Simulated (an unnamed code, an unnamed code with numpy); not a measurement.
# PbSe: pressure against V/V0, fitted and tested on a withheld row

System: PbSe, 2 Pb and 2 Se in the cell, space group Cmcm. Cell as run: a = 6.193, b = 6.193, c = 4.368 Å, angles 90.0, 90.0, 140.4°, 4 atoms. From the study “PbSe: band edges against volume”.

Method: DFT LDA, scalar-relativistic, plane waves, PAW (unnamed code). Settings shared by all rows: cutoff 420 eV, 8×8×6 k-mesh. Semilocal functionals usually give gaps that are too small, and light masses that are too light along with them. Spin–orbit coupling is left out, which can shift and split bands of the heavier elements.

The table, with one value held back:

```
V/V0  pressure (GPa)
0.85           11.89
 0.9            6.55
0.94            3.36
0.97               ?
1.03           -1.14
1.06           -1.95
```

Choose a law, fit it, and give the withheld pressure (V/V0 = 0.97).

**Law.** The bulk modulus is B = −dP/d ln V, and it changes with volume, so the pressure is fitted as a parabola in u = ln(V/0.97). In symbols, P = c0 + c1 u + c2 u², with pressure in GPa.

**Fit.** Least squares on 5 rows gives c0 = 1.4518, c1 = -54.5692 and c2 = 184.723.

| V/V0 | u | computed | fit | computed − fit |
| --- | --- | --- | --- | --- |
| 0.85 | -0.13206 | 11.89 | 11.880 | 0.010 |
| 0.9 | -0.074901 | 6.55 | 6.575 | -0.025 |
| 0.94 | -0.031416 | 3.36 | 3.348 | 0.012 |
| 1.03 | 0.060018 | -1.14 | -1.158 | 0.018 |
| 1.06 | 0.088728 | -1.95 | -1.936 | -0.014 |

At V = 0.97, where u = 0, the slope gives B = −dP/d ln V = 54.6 GPa. The fit crosses zero pressure at u = 0.0296, V = 0.9991.

**Prediction.** At V/V0 = 0.97, u = 0, so the law predicts 1.452 GPa. The computed value is 1.49 GPa, 0.038 above the prediction. The row lies between fitted rows, so this is an interpolation. The miss is 2.3 times the rms residual of the fit, 0.017.

Wall times in the study that this comes from, which may hold more runs than are used here (unnamed code, LDA, PbSe, 4 atoms, cutoff 420 eV), all on 4 threads of Arm Neoverse V2, shared host:

| run | k-mesh | dense mesh | runs | wall time |
| --- | --- | --- | --- | --- |
| SCF | 4×4×4 | – | 1 | 1.2 s |
| cell relaxation | 8×8×6 | – | 9 | 8.4 to 33 s each |
| SCF, dense-mesh levels and bands, from a saved state | 8×8×6 | 10×10×10 | 3 | 11 to 12 s each |
| SCF and states at listed k-points, from a saved state | 8×8×6 | – | 18 | 5.8 to 14 s each |
| SCF, dense-mesh levels and bands, from a saved state | 8×8×6 | 12×12×10 | 3 | 11 to 13 s each |

[Launcher and loader lines and one remark on files are left out of these logs.]

[Logs are printed without paths, hosts, clocks, repeated set-up lines and the standing remarks that a program may print on its own settings, such as how far it seeks lower states.]

[Hosts, paths, dates, database ids (printed as entryN), source tags and the programs' standing remarks are cut or masked in the printed files.]
